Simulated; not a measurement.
# ZnP2O6 (C2/c): V_O (site 1), q = −1

Wanted: the geometry of V_O (site 1) at charge −1 in ZnP2O6 (C2/c), and the states that it brings. We take a cell of 72 host atoms with 1 O taken out.

Main program and level: unnamed code; plane-wave PAW DFT, PBEsol and LDA; relaxation and single points of a defect supercell at fixed charge in a uniform background.

## Step 1: The starting structure

The cell holds 71 atoms: 8 Zn, 16 P and 47 O. Cell: a = 10.196 Å, b = 9.464 Å, c = 13.214 Å, α = 50.2°, β = 61.9°, γ = 84.4°. It derives from ZnP2O6 (space group C2/c). Nearest the centre at fractional (0.479, 0.676, 0.447): P13 at 1.51 Å, Zn6 at 2.04 Å, Zn3 at 2.22 Å, O50 at 2.54 Å, O61 at 2.55 Å, O29 at 2.59 Å, O67 at 2.75 Å, O69 at 2.81 Å. The cell carries charge −1.

Screening for the image-charge correction: ε∞ = (2.92, 3.00, 2.95), ε0 = principal values (6.01, 7.97, 7.97), from a response run on this crystal (DFPT, PBEsol) at that run's own cell.

The cell's shortest repeat is 9.5 Å.

The total moment is held at 1 μB.

## Step 2: Geometry, PBEsol

Each atom starts 0.05 Å or so off its site in a random direction. Forces are taken at one point at (¼, ¼, ¼). The cell holds 1 electron more than the neutral one, with a uniform background that keeps it neutral on the whole. The electron count is odd, so at least one spin is unpaired; this run locks the moment at 1 μB.

File qm1_M1.relax/input.yaml:

```yaml
crystal:
  lattice:
    - [-1.57311879, 8.88955154, 4.73855647]
    - [8.20324943, 0.0, 4.7203215]
    - [9.77636822, 8.88955154, -0.01823498]
  atoms:
    - { symbol: Zn, position: [0.18413438, 0.06586562, 0.43413438] }
    - { symbol: Zn, position: [0.18413438, 0.06586562, 0.93413438] }
    - { symbol: Zn, position: [0.68413438, 0.56586562, 0.43413438] }
    - { symbol: Zn, position: [0.68413438, 0.56586562, 0.93413438] }
    - { symbol: Zn, position: [0.31586562, 0.43413438, 0.06586562] }
    - { symbol: Zn, position: [0.31586562, 0.43413438, 0.56586562] }
    - { symbol: Zn, position: [0.81586562, 0.93413438, 0.06586562] }
    - { symbol: Zn, position: [0.81586562, 0.93413438, 0.56586562] }
    - { symbol: P, position: [0.21996012, 0.02428816, 0.1899619] }
    - { symbol: P, position: [0.21996012, 0.02428816, 0.6899619] }
    - { symbol: P, position: [0.71996012, 0.52428816, 0.1899619] }
    - { symbol: P, position: [0.71996012, 0.52428816, 0.6899619] }
    - { symbol: P, position: [0.4399619, 0.81578982, 0.46996012] }
    - { symbol: P, position: [0.4399619, 0.81578982, 0.96996012] }
    - { symbol: P, position: [0.9399619, 0.31578982, 0.46996012] }
    - { symbol: P, position: [0.9399619, 0.31578982, 0.96996012] }
    - { symbol: P, position: [0.28003988, 0.47571184, 0.3100381] }
    - { symbol: P, position: [0.28003988, 0.47571184, 0.8100381] }
    - { symbol: P, position: [0.78003988, 0.97571184, 0.3100381] }
    - { symbol: P, position: [0.78003988, 0.97571184, 0.8100381] }
    - { symbol: P, position: [0.0600381, 0.68421018, 0.03003988] }
    - { symbol: P, position: [0.0600381, 0.68421018, 0.53003988] }
    - { symbol: P, position: [0.5600381, 0.18421018, 0.03003988] }
    - { symbol: P, position: [0.5600381, 0.18421018, 0.53003988] }
    - { symbol: O, position: [0.14922367, 0.0433204, 0.10707653] }
    - { symbol: O, position: [0.14922367, 0.0433204, 0.60707653] }
    - { symbol: O, position: [0.64922367, 0.5433204, 0.10707653] }
    - { symbol: O, position: [0.64922367, 0.5433204, 0.60707653] }
    - { symbol: O, position: [0.35707653, 0.95037941, 0.39922367] }
    - { symbol: O, position: [0.35707653, 0.95037941, 0.89922367] }
    - { symbol: O, position: [0.85707653, 0.45037941, 0.39922367] }
    - { symbol: O, position: [0.85707653, 0.45037941, 0.89922367] }
    - { symbol: O, position: [0.35077633, 0.4566796, 0.39292347] }
    - { symbol: O, position: [0.35077633, 0.4566796, 0.89292347] }
    - { symbol: O, position: [0.85077633, 0.9566796, 0.39292347] }
    - { symbol: O, position: [0.85077633, 0.9566796, 0.89292347] }
    - { symbol: O, position: [0.14292347, 0.54962059, 0.10077633] }
    - { symbol: O, position: [0.14292347, 0.54962059, 0.60077633] }
    - { symbol: O, position: [0.64292347, 0.04962059, 0.10077633] }
    - { symbol: O, position: [0.64292347, 0.04962059, 0.60077633] }
    - { symbol: O, position: [0.19737734, 0.14712822, 0.22947684] }
    - { symbol: O, position: [0.19737734, 0.14712822, 0.72947684] }
    - { symbol: O, position: [0.69737734, 0.64712822, 0.22947684] }
    - { symbol: O, position: [0.69737734, 0.64712822, 0.72947684] }
    - { symbol: O, position: [0.47947684, 0.6760176, 0.44737734] }
    - { symbol: O, position: [0.47947684, 0.6760176, 0.94737734] }
    - { symbol: O, position: [0.97947684, 0.1760176, 0.44737734] }
    - { symbol: O, position: [0.97947684, 0.1760176, 0.94737734] }
    - { symbol: O, position: [0.09663666, 0.44198595, 0.40989306] }
    - { symbol: O, position: [0.09663666, 0.44198595, 0.90989306] }
    - { symbol: O, position: [0.59663666, 0.94198595, 0.40989306] }
    - { symbol: O, position: [0.59663666, 0.94198595, 0.90989306] }
    - { symbol: O, position: [0.15989306, 0.80148433, 0.34663666] }
    - { symbol: O, position: [0.15989306, 0.80148433, 0.84663666] }
    - { symbol: O, position: [0.65989306, 0.30148433, 0.34663666] }
    - { symbol: O, position: [0.65989306, 0.30148433, 0.84663666] }
    - { symbol: O, position: [0.40336334, 0.05801405, 0.09010694] }
    - { symbol: O, position: [0.40336334, 0.05801405, 0.59010694] }
    - { symbol: O, position: [0.90336334, 0.55801405, 0.09010694] }
    - { symbol: O, position: [0.90336334, 0.55801405, 0.59010694] }
    - { symbol: O, position: [0.34010694, 0.69851567, 0.15336334] }
    - { symbol: O, position: [0.34010694, 0.69851567, 0.65336334] }
    - { symbol: O, position: [0.84010694, 0.19851567, 0.15336334] }
    - { symbol: O, position: [0.84010694, 0.19851567, 0.65336334] }
    - { symbol: O, position: [0.02052316, 0.8239824, 0.05262266] }
    - { symbol: O, position: [0.02052316, 0.8239824, 0.55262266] }
    - { symbol: O, position: [0.52052316, 0.3239824, 0.05262266] }
    - { symbol: O, position: [0.52052316, 0.3239824, 0.55262266] }
    - { symbol: O, position: [0.30262266, 0.35287178, 0.27052316] }
    - { symbol: O, position: [0.30262266, 0.35287178, 0.77052316] }
    - { symbol: O, position: [0.80262266, 0.85287178, 0.27052316] }
    - { symbol: O, position: [0.80262266, 0.85287178, 0.77052316] }
  supercell: [1, 1, 1]
  defects: [{ vacancy: 44 }]
total_charge: -1
basis:
  ecutwfc: 420
  xc_grid: 2
hamiltonian:
  xc: pbesol
kpoints:
  mp_grid: { grid: [1, 1, 1], shift: [0.25, 0.25, 0.25] }
magnetization:
  spin_polarized: true
  initial_magnetization: 1
  spin_locking: { lock_magnetization: hard }
scf:
  occupations: { method: fixed }
  max_iter: 100
output:
  forces: true
  charged_corrections:
    epsilon: [2.92, 3.0, 2.95]
    static_epsilon: [[6.07, 0.0, -0.33], [0.0, 7.97, 0.0], [-0.33, 0.0, 7.91]]
relax:
  f_tol: 0.02
  max_steps: 80
  random_displacement: { amplitude: 0.05, seed: 1268 }
checkpoint:
  write: "../qm1_M1.relax.run"
  compress: false
  write_wavefunctions: true
  write_every: 100000
```

On the command line:

```bash
$ dft run input.yaml --threads 4 --pin off --max-ram 7536MiB --backend cpu --events-out ev --progress --plain --runs-dir out
```

Numbers of over 12 decimals in the logs are rounded to 6 here.

The program printed:

```text
[... repeated set-up lines and file paths are left out, and long positions are rounded to six places ...]
Engine: dft, aarch64-unknown-linux-gnu
Pseudopotentials: kind: paw
Pseudopotential: Zn, paw, valence charge 12, recommended cutoff 420 eV (normal), Zn.paw
Pseudopotential: P, paw, valence charge 5, recommended cutoff 420 eV (normal), P.paw
Pseudopotential: O, paw, valence charge 6, recommended cutoff 420 eV (normal), O.paw
Functional definition: PBEsol
  exchange = pbesol_x
  correlation = pbesol_c
Crystal: 71 atoms, lattice volume = 823.122 Å³
Basis set: ecut = 420 eV, 16069 PW (Γ), exchange–correlation on 144×128×180 points (8 copies of the dense FFT grid, shifted against one another)
Bands: 301, of which v1, the nominal top of the filled ones, is band 230 counted from 1 (229 counted from 0)
Symmetry: 1 space group operations
k-points: 1
Non-local potential: Zn, projectors of the file, l = 0: 2, l = 1: 2, l = 2: 3, l = 3: 1
Non-local potential: P, projectors of the file, l = 0: 2, l = 1: 2, l = 2: 2
Non-local potential: O, projectors of the file, l = 0: 2, l = 1: 2, l = 2: 1
PAW form: soft (Blöchl's): semilocal exchange-correlation on the pseudo side does not see the compensation charge
PAW frozen core: Zn, regenerated for the run's functional, and the local potential with it (the file was generated under x = pbe(κ = 0.804, μ = 0.219515), c = pbe(β = 0.066725))
PAW frozen core: P, regenerated for the run's functional, and the local potential with it (the file was generated under x = pbe(κ = 0.804, μ = 0.219515), c = pbe(β = 0.066725))
PAW frozen core: O, regenerated for the run's functional, and the local potential with it (the file was generated under x = pbe(κ = 0.804, μ = 0.219515), c = pbe(β = 0.066725))
PAW one-centre angular grid: Zn, 590 points (default); XC on 64 Gauss nodes
PAW one-centre angular grid: P, 110 points (default); XC on 64 Gauss nodes
PAW one-centre angular grid: O, 110 points (default); XC on 64 Gauss nodes
Initial density: superposition of atomic densities (chi_scale 0.1, normalization cell, long waves kept (reshape's long-wave potential 0.63 eV rms))
Starting moments: Σ|m| = 1 μB on 71 of 71 sites
Initial wavefunctions: pseudopotential atomic-orbital guess
Functional: x = pbesol(κ = 0.804, μ = 0.123457), c = pbesol(β = 0.046)
SCF iter   1: F=—  HF=-64500.092582 eV  |F-HF|=—  |Δ(HF+E_count)|=         —  Δρ=6.06e-2 (↑5.97e-2 ↓6.06e-2)  dr2=1.18e2  dr2_m=6.79e-2  M=1.000 μB ∫|m|=1.025 μB  β_m=0.30  ethr=3.10e-3  ⟨swp⟩=5.0  Hψ=2084  notcnv=0  defer=138
preconditioner: auto → Resta (q_TF=auto, 2.475 Å⁻¹)  ε∞=3.5  [insulator: Δε(μ)=0.736 eV  Ē_g=17.483 eV  n_scr=192 (ndim 8)  ℏωp=27.7 eV  f_vac=0.064  ε∞_Penn≈3.5]
spin=Collinear: Resta preconditioning applied to the charge; magnetization (m = ρ↑ − ρ↓) channel mixes plain (no charge-response kernel on spin).
SCF iter   2: F=—  HF=-64473.460538 eV  |F-HF|=—  |Δ(HF+E_count)|=    2.66e1  Δρ=3.32e-2 (↑3.25e-2 ↓3.32e-2)  dr2=3.77e1  dr2_m=2.22e-2  M=1.000 μB ∫|m|=1.023 μB  β_m=0.45  ethr=3.10e-3  ⟨swp⟩=3.0  Hψ=1070  notcnv=0  defer=139
SCF iter   3: F=—  HF=-64462.374116 eV  |F-HF|=—  |Δ(HF+E_count)|=    1.11e1  Δρ=1.16e-2 (↑1.13e-2 ↓1.16e-2)  dr2=3.61e0  dr2_m=6.37e-3  M=1.000 μB ∫|m|=1.050 μB  β_m=0.58  ethr=3.10e-3  ⟨swp⟩=4.0  Hψ=1282  notcnv=0  defer=138
SCF iter   4: F=—  HF=-64461.347643 eV  |F-HF|=—  |Δ(HF+E_count)|=    1.03e0  Δρ=3.20e-3 (↑3.08e-3 ↓3.20e-3)  dr2=2.27e-1  dr2_m=6.82e-4  M=1.000 μB ∫|m|=1.053 μB  β_m=0.68  ethr=7.86e-4  ⟨swp⟩=4.0  Hψ=1054  notcnv=0  defer=139
SCF iter   5: F=—  HF=-64461.392961 eV  |F-HF|=—  |Δ(HF+E_count)|=   4.53e-2  Δρ=1.16e-3 (↑1.13e-3 ↓1.16e-3)  dr2=4.43e-2  dr2_m=9.36e-5  M=1.000 μB ∫|m|=1.059 μB  β_m=0.69  ethr=4.95e-5  ⟨swp⟩=4.0  Hψ=1124  notcnv=0  defer=139
SCF iter   6: F=—  HF=-64461.392608 eV  |F-HF|=—  |Δ(HF+E_count)|=   3.53e-4  Δρ=6.04e-4 (↑6.04e-4 ↓5.80e-4)  dr2=9.71e-3  dr2_m=9.64e-6  M=1.000 μB ∫|m|=1.059 μB  β_m=0.68  ethr=9.66e-6  ⟨swp⟩=3.5  Hψ=909  notcnv=0  defer=139
SCF iter   7: F=—  HF=-64461.393482 eV  |F-HF|=—  |Δ(HF+E_count)|=   8.74e-4  Δρ=2.08e-4 (↑2.08e-4 ↓1.99e-4)  dr2=1.20e-3  dr2_m=1.65e-6  M=1.000 μB ∫|m|=1.058 μB  β_m=0.72  ethr=2.11e-6  ⟨swp⟩=2.5  Hψ=922  notcnv=0  defer=139
SCF iter   8: F=—  HF=-64461.394384 eV  |F-HF|=—  |Δ(HF+E_count)|=   9.02e-4  Δρ=1.09e-4 (↑1.09e-4 ↓1.06e-4)  dr2=3.74e-4  dr2_m=5.80e-7  M=1.000 μB ∫|m|=1.058 μB  β_m=0.73  ethr=2.62e-7  ⟨swp⟩=3.0  Hψ=1051  notcnv=0  defer=139
SCF iter   9: F=—  HF=-64461.394713 eV  |F-HF|=—  |Δ(HF+E_count)|=   3.29e-4  Δρ=3.68e-5 (↑3.68e-5 ↓3.66e-5)  dr2=4.88e-5  dr2_m=5.37e-8  M=1.000 μB ∫|m|=1.058 μB  β_m=0.75  ethr=8.14e-8  ⟨swp⟩=2.5  Hψ=839  notcnv=0  defer=139
SCF iter  10: F=—  HF=-64461.394777 eV  |F-HF|=—  |Δ(HF+E_count)|=   6.37e-5  Δρ=2.50e-5 (↑2.46e-5 ↓2.50e-5)  dr2=1.60e-5  dr2_m=1.76e-8  M=1.000 μB ∫|m|=1.058 μB  β_m=0.64  ethr=2.18e-9  ⟨swp⟩=5.5  Hψ=1971  notcnv=0
SCF iter  11: F=-64461.394783 eV  HF=-64461.394779 eV  |F-HF|=3.45e-6  |Δ(HF+E_count)|=   2.67e-6  Δρ=7.52e-6 (↑7.52e-6 ↓7.21e-6)  dr2=1.80e-6  dr2_m=6.20e-9  M=1.000 μB ∫|m|=1.058 μB  ethr=2.18e-9  ⟨swp⟩=4.5  Hψ=1776  notcnv=0
SCF 1 converged in 11 iterations: F = -64461.394783 eV  dr2 = 1.80e-6
  greatest PAW one-centre occupation: 0.993 electrons in one spin orbital (limit 2), on the Zn atom at site 6 (counted from 0), in its partial waves of l = 2
relax step   1: F+E_penalty+E_count = -64461.39478273 eV  Δ(F+E_penalty+E_count) = +0.000e0 eV  max|allowed force component| = 4.855e0 eV/Å  Δτ_max = 0.0000 Å  (11 SCF iters, dr2 threshold 1.00e-5 eV, accepted)
[... the SCF cycles and remarks between the steps are left out from here to the last step ...]
relax step   2: F+E_penalty+E_count = -64463.04481748 eV  Δ(F+E_penalty+E_count) = -1.650e0 eV  max|allowed force component| = 3.027e0 eV/Å  Δτ_max = 0.1501 Å  (6 SCF iters, dr2 threshold 1.00e-4 eV, accepted)
relax step   3: F+E_penalty+E_count = -64464.01639900 eV  Δ(F+E_penalty+E_count) = -9.716e-1 eV  max|allowed force component| = 5.084e-1 eV/Å  Δτ_max = 0.2000 Å  (7 SCF iters, dr2 threshold 1.00e-4 eV, accepted)
relax step   4: F+E_penalty+E_count = -64464.26450763 eV  Δ(F+E_penalty+E_count) = -2.481e-1 eV  max|allowed force component| = 3.685e-1 eV/Å  Δτ_max = 0.1383 Å  (7 SCF iters, dr2 threshold 1.62e-5 eV, accepted)
relax step   5: F+E_penalty+E_count = -64464.32240707 eV  Δ(F+E_penalty+E_count) = -5.790e-2 eV  max|allowed force component| = 2.541e-1 eV/Å  Δτ_max = 0.0530 Å  (8 SCF iters, dr2 threshold 8.49e-6 eV, accepted)
[...]
relax step  21: F+E_penalty+E_count = -64464.55191572 eV  Δ(F+E_penalty+E_count) = -1.652e-3 eV  max|allowed force component| = 4.395e-2 eV/Å  Δτ_max = 0.0098 Å  (8 SCF iters, accepted)
relax step  22: F+E_penalty+E_count = -64464.54576140 eV  Δ(F+E_penalty+E_count) = +6.154e-3 eV  max|allowed force component| = 1.062e-1 eV/Å  Δτ_max = 0.0305 Å  (8 SCF iters, dr2 threshold 5.30e-7 eV, rejected (line search))
SCF iter   1: F=—  HF=-64464.562101 eV  |F-HF|=—  |Δ(HF+E_count)|=         —  Δρ=1.35e-3 (↑1.32e-3 ↓1.35e-3)  dr2=2.52e-2  dr2_m=1.80e-4  M=1.000 μB ∫|m|=1.058 μB  β_m=0.30  ethr=5.01e-5  ⟨swp⟩=6.0  Hψ=1218  notcnv=0  defer=139
SCF iter   2: F=—  HF=-64464.556667 eV  |F-HF|=—  |Δ(HF+E_count)|=   5.43e-3  Δρ=9.25e-4 (↑9.02e-4 ↓9.25e-4)  dr2=1.16e-2  dr2_m=9.54e-5  M=1.000 μB ∫|m|=1.058 μB  β_m=0.60  ethr=5.48e-6  ⟨swp⟩=3.0  Hψ=744  notcnv=0  defer=139
SCF iter   3: F=—  HF=-64464.552506 eV  |F-HF|=—  |Δ(HF+E_count)|=   4.16e-3  Δρ=1.42e-4 (↑1.37e-4 ↓1.42e-4)  dr2=3.72e-4  dr2_m=3.18e-6  M=1.000 μB ∫|m|=1.058 μB  β_m=0.60  ethr=2.52e-6  ⟨swp⟩=3.0  Hψ=810  notcnv=0  defer=139
SCF iter   4: F=—  HF=-64464.552504 eV  |F-HF|=—  |Δ(HF+E_count)|=   2.41e-6  Δρ=5.41e-5 (↑5.41e-5 ↓5.25e-5)  dr2=6.34e-5  dr2_m=6.04e-7  M=1.000 μB ∫|m|=1.058 μB  β_m=0.71  ethr=8.10e-8  ⟨swp⟩=3.0  Hψ=875  notcnv=0  defer=139
SCF iter   5: F=—  HF=-64464.552511 eV  |F-HF|=—  |Δ(HF+E_count)|=   7.67e-6  Δρ=2.31e-5 (↑2.22e-5 ↓2.31e-5)  dr2=1.47e-5  dr2_m=1.14e-7  M=1.000 μB ∫|m|=1.058 μB  β_m=0.64  ethr=1.38e-8  ⟨swp⟩=2.0  Hψ=973  notcnv=0  defer=139
SCF iter   6: F=—  HF=-64464.552510 eV  |F-HF|=—  |Δ(HF+E_count)|=   1.71e-6  Δρ=8.46e-6 (↑8.46e-6 ↓8.19e-6)  dr2=2.24e-6  dr2_m=1.14e-8  M=1.000 μB ∫|m|=1.058 μB  β_m=0.65  ethr=3.21e-9  ⟨swp⟩=2.5  Hψ=910  notcnv=0  defer=139
SCF iter   7: F=—  HF=-64464.552510 eV  |F-HF|=—  |Δ(HF+E_count)|=   3.38e-8  Δρ=3.67e-6 (↑3.67e-6 ↓3.63e-6)  dr2=5.15e-7  dr2_m=2.52e-9  M=1.000 μB ∫|m|=1.058 μB  β_m=0.75  ethr=4.87e-10  ⟨swp⟩=3.0  Hψ=902  notcnv=0  defer=139
SCF iter   8: F=—  HF=-64464.552510 eV  |F-HF|=—  |Δ(HF+E_count)|=   1.89e-7  Δρ=2.21e-6 (↑2.20e-6 ↓2.21e-6)  dr2=1.36e-7  dr2_m=1.28e-10  M=1.000 μB ∫|m|=1.058 μB  β_m=0.65  ethr=1.12e-10  ⟨swp⟩=3.0  Hψ=909  notcnv=0  defer=137
SCF iter   9: F=-64464.552510 eV  HF=-64464.552510 eV  |F-HF|=6.37e-9  |Δ(HF+E_count)|=   1.85e-9  Δρ=8.04e-7 (↑8.04e-7 ↓7.89e-7)  dr2=1.88e-8  dr2_m=5.91e-11  M=1.000 μB ∫|m|=1.058 μB  ethr=2.18e-11  ⟨swp⟩=4.5  Hψ=1635  notcnv=0
SCF 23 converged in 9 iterations: F = -64464.552510 eV  dr2 = 1.88e-8
relax step  23: F+E_penalty+E_count = -64464.55250974 eV  Δ(F+E_penalty+E_count) = -5.940e-4 eV  max|allowed force component| = 1.786e-2 eV/Å  Δτ_max = 0.0101 Å  (9 SCF iters, accepted)
NSCF: frozen V_eff on 1 k-points
the band table was solved once a step of the walk had ended and its energy, with any forces and stress, was formed, with the checks that follow a solve (2866 applications of the Hamiltonian). They found nothing against the state; [...]
SCF converged after 9 iterations
Stability checked in part: among states of this total moment the steps that led to this state did not find it unstable. No probe was made; neither looks for a lower state of another moment (fixed_total_moment; see scf.lower_state_search)
Magnetization: 1.0000 μB (230.0000 up, 229.0000 down)
Absolute magnetization: 1.0616 μB (∫|ρ↑−ρ↓|, with the PAW one-centre terms)
Spin contamination: 0.0019 ħ² per cell (⟨S²⟩ above its minimum at these occupations)
Per-site moments (μB) at R_I (Å): [(0.00109628, 0.812085), (0.000335127, 0.814701), (0.00113497, 0.817123), [... 68 left out ...]
Free energy (F): -64464.552510 eV
Harris-Foulkes:  -64464.552510 eV  (|F-HF|=6.37e-9)
Internal energy: -64464.552510 eV  (E = F + TS)
E sigma→0 (E₀):  -64464.552510 eV
Fermi energy:    8.066136 (↑ 8.066136, ↓ 4.826465) eV
--- Per-component energies (eV) ---
  E_band       = -1145.862526
  E_kinetic    = 10625.800643
  E_local      = -37896.101825  (includes V_loc(G=0)·N_el)
  E_nonlocal   = 7760.672395
  E_hartree    = 14640.754765
  E_xc         = -5508.873559
  E_vxc        = -5816.059424  (∫ρ·V_xc dr)
  E_paw        = -30438.538444  (= ΣΔE_a)
  E_vpaw       = -5101.799418  (= ΣTr[D̂ρ^β])
  E_aug_tail   = 0.114334  (compensation charges beyond the density's cutoff)
  E_ewald      = -23657.155727
  E_core_change = 8.774908  (= ΣΔE_core)
  E_smearing   = -0.000000  (= −TS)
  E_closure    = -0.000000  (closes the sum)
  E_deformation_potential = -12.681228  (in the stress; not in F)
  Σ components = -64464.552510   (vs F -64464.552510, Δ=0.00e0)
--- Forces (eV/Å), atoms counted from 1 ---
  atom   1  Zn    -0.00253794     0.00022324     0.00279337
  atom   2  Zn    -0.00389831    -0.00084275    -0.00246376
  atom   3  Zn     0.00085439    -0.00291079     0.00298183
  [... 2 atoms left out ...]
  atom   6  Zn     0.00228082     0.00385226     0.00758545
  [... 6 atoms left out ...]
  atom  13  P      0.00095020    -0.01731105    -0.00415140
  [... 15 atoms left out ...]
  atom  29  O     -0.00208288     0.00551681    -0.00261776
  [... 13 atoms left out ...]
  atom  43  O      0.00817417     0.00394221     0.00349398
  [... 6 atoms left out ...]
  atom  50  O      0.00615808    -0.00986234    -0.01274930
  [... 10 atoms left out ...]
  atom  61  O      0.00265538     0.00566363     0.00403162
  [... 5 atoms left out ...]
  atom  67  O      0.00889959     0.00047375     0.00543897
  [... 1 atom left out ...]
  atom  69  O     -0.00585482    -0.00372763    -0.00106472
  atom  70  O      0.00401449     0.00212013    -0.00062530
  [... 1 atom left out ...]
  max |Σ_I F_I| component: 5.64e-5 eV/Å
--- Charged-cell corrections in eV (Makov–Payne, q = -1.000 e, ε = [[6.070, 0.000, -0.330], [0.000, 7.970, 0.000], [-0.330, 0.000, 7.910]]) ---
  F (periodic)     = -64464.552510  (uncorrected; the corrections below are reported, never added to it)
  E_corr1          = +0.301573  (monopole, q²α_M/2ε̄L, of the cell on which ε is isotropic)
  F Makov-Payne    = -64464.250936  (F + E_corr1; no measured alignment; for a localised charge, not one spread in a band: unchecked)
  no potential alignment in this run, which stands beside a crystal: run the host's input off dft write-host-input, and read the two finished runs by dft place-levels (neither reads a slab, a wire or a sheet, whose cell leaves a vacuum)
--- Band table (eV) ---
  k-point 0 ↑: bands = ["-17.5139", "-17.4147", "-17.3605", "-17.0790", [... 293 left out ...] "15.2772", "15.3386", "15.3765", "15.4492"]
  k-point 0 ↓: bands = ["-17.5129", "-17.4132", "-17.3585", "-17.0779", [... 293 left out ...] "15.3094", "15.3583", "15.4018", "15.4681"]
--- Relaxed structure (23 steps of the walk, 18 accepted, 0 SCFs on fresh bases) ---
  F+E_penalty+E_count = -64464.55250974 eV   max|allowed force component| = 1.786e-2 eV/Å
  atoms:
    - { symbol: Zn, position: [0.197827, 0.050683, 0.435163] }
    - { symbol: Zn, position: [0.184657, 0.069247, 0.932507] }
    - { symbol: Zn, position: [0.698706, 0.573745, 0.429632] }
    [... 2 atoms left out ...]
    - { symbol: Zn, position: [0.314649, 0.457445, 0.559481] }
    [... 6 atoms left out ...]
    - { symbol: P, position: [0.430968, 0.768962, 0.466715] }
    [... 15 atoms left out ...]
    - { symbol: O, position: [0.347958, 0.917766, 0.397704] }
    [... 13 atoms left out ...]
    - { symbol: O, position: [0.699499, 0.652902, 0.228378] }
    [... 6 atoms left out ...]
    - { symbol: O, position: [0.602272, 0.967220, 0.406060] }
    [... 10 atoms left out ...]
    - { symbol: O, position: [0.343457, 0.691191, 0.647443] }
    [... 5 atoms left out ...]
    - { symbol: O, position: [0.530845, 0.336220, 0.547359] }
    [... 1 atom left out ...]
    - { symbol: O, position: [0.303136, 0.345127, 0.776789] }
    - { symbol: O, position: [0.793913, 0.857559, 0.273894] }
    [... 1 atom left out ...]
```

Run time: 7.5 min. Hardware: 4 threads of Arm Neoverse V2, shared host; peak memory 2.8 GiB; 29 min of CPU time.

(Part 1 of 2 ends here.)

[Logs are printed without paths, hosts, clocks, repeated set-up lines and the standing remarks that a program may print on its own settings, such as how far it seeks lower states.]

[Hosts, paths, dates, database ids (printed as entryN), source tags and the programs' standing remarks are cut or masked in the printed files.]

[A defect's name tells the site on which it was built; relaxed atoms can leave that site.]

[For some hosts the program warned that the k-mesh of the response run may be too coarse for force constants and the static dielectric constant; such warnings are not shown here.]
